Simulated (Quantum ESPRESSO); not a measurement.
Entries from a set of simulations; values are calculated unless marked as measured.

```xyz
4
Lattice="3.710 0.000 0.000 -1.855 3.213 0.000 0.000 0.000 5.691" Properties=species:S:1:pos:R:3 pbc="T T T" subject="MnAs: where do free moments turn?" method="LDA; plane waves with GBRV 1.5 LDA potentials, no spin-orbit coupling (and 1 further level or step)" program="Quantum ESPRESSO 7.5" settings_of_one_run="GBRV 1.5 LDA, potential files Mn: mn_lda_v1.5.uspp.F.UPF, As: as_lda_v1.uspp.F.UPF, cutoff 462.59 eV, 5×5×3 k-mesh, 56 bands, fermi-dirac occupations, smearing width 0.1 eV, SCF threshold 4.00e-8, starting moments 3.5 3.5 0 0 μB" cost="4 runs, 35 min in all on 4 MPI ranks of Arm Neoverse V1, shared host (the runs of this entry)" notes="The database entry behind the starting cell differs from later determinations by our own check (0.1 to 0.3 % short, probably kX units). Without spin–orbit coupling only the angles between moments matter. The cell holds only so many moments, so longer spirals cannot form in it." lowest_start="collinear parallel and random 2" its_final_state="ferromagnetic" its_moments="2.99 μB" its_net_moment="6.05 μB a cell"
Mn    0.000    0.000    0.000
Mn    0.000    0.000    2.845
As    0.000    2.142    1.423
As    1.855    1.071    4.268
```

[Logs and program files are shortened in this print: banners, set-up blocks, solver, clock and traceback lines can be left out without a mark of their own.]

[Logs are printed without paths, hosts, clocks, repeated set-up lines and the standing remarks that a program may print on its own settings, such as how far it seeks lower states.]

[Hosts, paths, dates, database ids (printed as entryN), source tags and the programs' standing remarks are cut or masked in the printed files.]

[Where a cell is said to come from a database of computed structures, the database is the Materials Project.]
